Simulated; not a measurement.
## HfSiO4 (Hafnon): how G0W0 depends on its starting point

Aim: G0W0 for HfSiO4 (Hafnon) on several starting functionals, at one mesh, band count and screening cutoff.

Program: an electronic-structure code. Level of theory: G0W0 on several functionals, plane waves, PAW. Results are calculated unless marked as measured.

This is a report of a sequence of runs, with most program output left out.

In doubt: masses and optical values from hybrid runs of this build are listed as unsure (steps 5, 6, 7), which bears on the screening that GW takes from such a start.

## Step 1: Starting point

The structure is tetragonal, space group I4_1/amd (No. 141). Conventional cell: a = 6.572 Å, b = 6.572 Å, c = 5.963 Å, α = 90.00°, β = 90.00°, γ = 90.00°. Nearest to Hf lie 8 O at 2.11 to 2.26 Å. Si has 4 O at 1.62 Å nearest. Nearest to O lie 1 Si at 1.62 Å and 2 Hf at 2.11 to 2.26 Å. Farther neighbours and most contacts between anions are not listed.

The cell and positions come from the Crystallography Open Database and are kept as given unless a step says otherwise. Spin-orbit coupling is left out unless a step names it.

## Step 2: G0W0 on LDA

Now the one-shot GW correction: screening in the RPA, then the self-energy of the levels asked for. This step takes PAW set soft_1 files.

This step: G0W0 on LDA, plane waves, PAW; PAW set soft_1.

File input.yaml:

```yaml
crystal:
  lattice:
    - [-3.28625, 3.28625, 2.9816]
    - [3.28625, -3.28625, 2.9816]
    - [3.28625, 3.28625, -2.9816]
  atoms:
    - { symbol: Hf, position: [0.75, 0.25, 0.5] }
    - { symbol: Hf, position: [0.0, 0.0, 0.0] }
    - { symbol: Si, position: [0.25, 0.75, 0.5] }
    - { symbol: Si, position: [0.5, 0.5, 0.0] }
    - { symbol: O, position: [0.1353, 0.3198, 0.8155] }
    - { symbol: O, position: [0.0698, 0.7543, 0.6845] }
    - { symbol: O, position: [0.5043, 0.3198, 0.1845] }
    - { symbol: O, position: [0.0698, 0.3853, 0.3155] }
    - { symbol: O, position: [0.6147, 0.9302, 0.6845] }
    - { symbol: O, position: [0.6802, 0.8647, 0.1845] }
    - { symbol: O, position: [0.2457, 0.9302, 0.3155] }
    - { symbol: O, position: [0.6802, 0.4957, 0.8155] }
kpoints:
  mp_grid: { grid: [4, 4, 4] }
hamiltonian:
  xc: lda
  pseudopotentials: { kind: paw, paw: { folder: soft_1 }, xc_functional: pbe }
scf:
  occupations: { method: fixed }
gw:
  n_empty_bands: 292
  ecut_chi: 100
  qp_bands: [v4, c4]
  qp_kpoints: band_edges
  screening: { model: contour_deformation }
```

On the command line:

```bash
$ dft run input.yaml --threads 3 --pin off --max-ram 92160MiB --backend cuda --events-out ev --progress --plain --runs-dir out --devices 1 --max-vram 13GiB
```

Wall time 26 s (1 × NVIDIA H100 80GB HBM3 (shared by 6 runs) with 3 threads of AMD EPYC 7R13 (Zen 3), shared host); peak memory 1.5 GiB.

Numbers from this step:

| Quantity | Value |
| --- | --- |
| bands summed | 346 |
| RPA ε∞ on this mesh (eigenvalues) | 3.846, 3.846, 4.067 |
| plane waves in the screening matrix | 297 |
| q-points in the mesh | 64 |
| G0W0 gap on the mesh | 7.526 eV |
| k of the valence top | 0, 0, 0 |
| k of the conduction bottom | 0, 0, -0.5 |
| starting gap on the mesh | 5.280 eV |
| Z at the valence top | 0.7771 |
| Z at the conduction bottom | 0.8224 |
| least direct G0W0 gap on the computed points | 8.005 eV |

The gap on the mesh goes from 5.28 eV to 7.53 eV, a correction of +2.25 eV. Between the two edge states, bare exchange in place of the xc potential would open the gap by 11.74 eV, and correlation takes back 9.49 eV.

## Step 3: G0W0 on PBE

The same correction from a different start measures what one shot leaves open.

This step: G0W0 on PBE, plane waves, PAW; PAW set soft_1.

input.yaml, as its differences from that of step 2:

```diff
@@ -21,4 +21,4 @@
 hamiltonian:
-  xc: lda
-  pseudopotentials: { kind: paw, paw: { folder: soft_1 }, xc_functional: pbe }
+  xc: pbe
+  pseudopotentials: { kind: paw, paw: { folder: soft_1 } }
 scf:
```

Wall time 31 s (1 × NVIDIA H100 80GB HBM3 (shared by 6 runs) with 3 threads); peak memory 1.5 GiB; 42 s of CPU time.

This step gave:

```yaml
bands_summed: 346
rpa_eps_infinity_on_this_mesh_eigenvalues: 3.723, 3.723, 3.942
plane_waves_in_the_screening_matrix: 297
q_points_in_the_mesh: 64
g0w0_gap_on_the_mesh: 7.462 eV
k_of_the_valence_top: 0, 0, 0
k_of_the_conduction_bottom: 0, 0, -0.5
starting_gap_on_the_mesh: 5.472 eV
z_at_the_valence_top: 0.7797
z_at_the_conduction_bottom: 0.8239
least_direct_g0w0_gap_on_the_computed_points: 7.958 eV
```

Against the run with 4×4×4 mesh, 292 empty bands, screening to 100 eV, PAW set soft_1 files on LDA, the gap moves by −0.06 eV, while the start moved by +0.19 eV.

## Step 4: G0W0 on r2SCAN

This step: G0W0 on r2SCAN, plane waves, PAW; PAW set soft_1.

input.yaml, as its differences from that of step 3:

```diff
@@ -21,3 +21,3 @@
 hamiltonian:
-  xc: pbe
+  xc: r2scan
   pseudopotentials: { kind: paw, paw: { folder: soft_1 } }
```

Elapsed: 46 s, on 1 × NVIDIA H100 80GB HBM3 (shared by 6 runs) with 3 threads; peak memory 1.8 GiB.

Numbers from this step:

| Property | Result |
| --- | --- |
| bands summed | 346 |
| RPA ε∞ on this mesh (eigenvalues) | 3.421, 3.421, 3.608 |
| plane waves in the screening matrix | 297 |
| G0W0 gap on the mesh | 7.787 eV |
| k of the valence top | 0, 0, 0 |
| k of the conduction bottom | 0, 0, -0.5 |
| starting gap on the mesh | 6.040 eV |
| least direct G0W0 gap on the computed points | 8.275 eV |

Against the run with 4×4×4 mesh, 292 empty bands, screening to 100 eV, PAW set soft_1 files on PBE, the gap moves by +0.32 eV, while the start moved by +0.57 eV.

## Step 5: G0W0 on HSE06

This step: G0W0 on HSE06, plane waves, PAW; PAW set soft_1.

input.yaml, as its differences from that of step 4:

```diff
@@ -21,3 +21,3 @@
 hamiltonian:
-  xc: r2scan
+  xc: hse06
   pseudopotentials: { kind: paw, paw: { folder: soft_1 } }
```

Elapsed: 1.7 min, on 1 × NVIDIA H100 80GB HBM3 (shared by 6 runs) with 3 threads; peak memory 2.2 GiB.

This step gave:

```yaml
bands_summed: 346
rpa_eps_infinity_on_this_mesh_eigenvalues: 3.110, 3.110, 3.282
plane_waves_in_the_screening_matrix: 297
g0w0_gap_on_the_mesh: 8.237 eV
k_of_the_valence_top: 0, 0, 0
k_of_the_conduction_bottom: 0, 0, -0.5
starting_gap_on_the_mesh: 7.285 eV
least_direct_g0w0_gap_on_the_computed_points: 8.729 eV
```

Against the run with 4×4×4 mesh, 292 empty bands, screening to 100 eV, PAW set soft_1 files on r2SCAN, the gap moves by +0.45 eV, while the start moved by +1.25 eV.

## Step 6: G0W0 on PBE0

This step: G0W0 on PBE0, plane waves, PAW; PAW set soft_1.

input.yaml, as its differences from that of step 5:

```diff
@@ -21,3 +21,3 @@
 hamiltonian:
-  xc: hse06
+  xc: pbe0
   pseudopotentials: { kind: paw, paw: { folder: soft_1 } }
```

Wall time 1.7 min (1 × NVIDIA H100 80GB HBM3 (shared by 6 runs) with 3 threads); peak memory 2.1 GiB; 2.3 min of CPU time.

Numbers from this step:

```yaml
bands_summed: 346
rpa_eps_infinity_on_this_mesh_eigenvalues: 2.990, 2.990, 3.151
plane_waves_in_the_screening_matrix: 297
g0w0_gap_on_the_mesh: 8.459 eV
k_of_the_valence_top: 0, 0, 0
k_of_the_conduction_bottom: 0, 0, -0.5
starting_gap_on_the_mesh: 8.061 eV
least_direct_g0w0_gap_on_the_computed_points: 8.953 eV
```

Against the run with 4×4×4 mesh, 292 empty bands, screening to 100 eV, PAW set soft_1 files on HSE06, the gap moves by +0.22 eV, while the start moved by +0.78 eV.

## Step 7: G0W0 on Hartree-Fock

This step: G0W0 on Hartree-Fock, plane waves, PAW; PAW set soft_1.

input.yaml, as its differences from that of step 6:

```diff
@@ -21,3 +21,3 @@
 hamiltonian:
-  xc: pbe0
+  xc: hf
   pseudopotentials: { kind: paw, paw: { folder: soft_1 } }
```

Elapsed: 90 s, on 1 × NVIDIA H100 80GB HBM3 (shared by 6 runs) with 3 threads; peak memory 2.3 GiB; 2.1 min of CPU time.

This step gave:

| Quantity | Value |
| --- | --- |
| bands summed | 346 |
| RPA ε∞ on this mesh (eigenvalues) | 2.040, 2.040, 2.109 |
| plane waves in the screening matrix | 297 |
| G0W0 gap on the mesh | 10.38 eV |
| k of the valence top | 0, 0, 0 |
| k of the conduction bottom | 0, 0, -0.5 |
| starting gap on the mesh | 16.59 eV |
| least direct G0W0 gap on the computed points | 10.86 eV |

Against the run with 4×4×4 mesh, 292 empty bands, screening to 100 eV, PAW set soft_1 files on PBE0, the gap moves by +1.92 eV, while the start moved by +8.53 eV.

## Step 8: Side by side

All on the 4×4×4 mesh with 292 empty bands and screening to 100 eV. Times are wall times on 1 × NVIDIA H100 80GB HBM3 (shared by 6 runs) with 3 threads of AMD EPYC 7R13 (Zen 3), shared host, good to a factor of about two.

```
       start  starting gap (eV)  shift (eV)  G0W0 gap (eV)  RPA ε∞ (harmonic mean)  Z (valence, conduction)     time
         LDA               5.28       +2.25           7.53                    3.92               0.78, 0.82     26 s
         PBE               5.47       +1.99           7.46                    3.79               0.78, 0.82     31 s
      r2SCAN               6.04       +1.75           7.79                    3.48               0.79, 0.83     46 s
       HSE06               7.29       +0.95           8.24                    3.17               0.81, 0.85  1.7 min
        PBE0               8.06       +0.40           8.46                    3.04               0.82, 0.86  1.7 min
Hartree-Fock              16.59       −6.21          10.38                    2.06               0.89, 0.92     90 s
```

The parts of the quasiparticle energy at the two band edges (eV; QP = start + Σx + Σc − Vxc):

```
   run               edge  start      Σx     Σc     Vxc     Z     QP
   LDA        valence top   9.07  -26.51   4.77  -21.05  0.78   8.39
   LDA  conduction bottom  14.36  -10.93  -4.72  -17.21  0.82  15.91
   PBE        valence top   9.44  -26.62   4.82  -20.95  0.78   8.60
   PBE  conduction bottom  14.91  -10.98  -4.62  -16.75  0.82  16.06
r2SCAN        valence top   9.01  -26.62   4.62  -21.44  0.79   8.45
r2SCAN  conduction bottom  15.06  -11.06  -4.55  -16.79  0.83  16.23
 HSE06        valence top   8.21  -26.63   4.34  -22.20  0.81   8.12
 HSE06  conduction bottom  15.50  -10.50  -4.33  -15.69  0.85  16.36
```

For a hybrid start, Vxc holds its share of exact exchange.

## Step 9: Results

```json
{"G0W0@LDA": "7.53 eV (start 5.28 eV)", "G0W0@PBE": "7.46 eV (start 5.47 eV)", "G0W0@r2SCAN": "7.79 eV (start 6.04 eV)", "G0W0@HSE06": "8.24 eV (start 7.29 eV)", "G0W0@PBE0": "8.46 eV (start 8.06 eV)", "G0W0@Hartree-Fock": "10.38 eV (start 16.59 eV)", "known limits": "not at the basis limit; no spin-orbit coupling"}
```

In words: The starting gaps span 11.31 eV and the G0W0 gaps 2.92 eV. Between LDA and Hartree-Fock, 2.85 eV of the 11.31 eV survives, 25 %. The order is not kept throughout: PBE starts 0.19 eV above LDA and ends 0.06 eV below it, so orbitals matter beside the gap. Hartree-Fock screens less than LDA (ε∞ 2.06 against 3.92). Of the 2.85 eV by which its G0W0 gap is higher, the correlation part gives +3.27 eV, and exchange with the one-particle terms, which follow the orbitals, −0.41 eV. On Hartree-Fock the correction is negative: that start lies above its own G0W0 value. The smallest correction, +0.40 eV, is on PBE0, the start nearest to reproducing itself. Bands and cutoff are finite, so the gap is not at the basis limit. The miss can reach some tenths of an eV and take either sign; the mesh is an error of its own. The many-body steps are scalar-relativistic: spin-orbit coupling is not in them.

[Paths, hosts, dates, memory and timing lines, banners, echoed tables and standing remarks are left out of the program output.]

[Logs are printed without paths, hosts, clocks, repeated set-up lines and the standing remarks that a program may print on its own settings, such as how far it seeks lower states.]

[Runs of the session that timed out or met a known fault of the program may be left out.]

[Cells called generated may have been cut or substituted from an entry of the Crystallography Open Database or the Materials Project.]

[Hosts, paths, dates, database ids (printed as entryN), source tags and the programs' standing remarks are cut or masked in the printed files.]
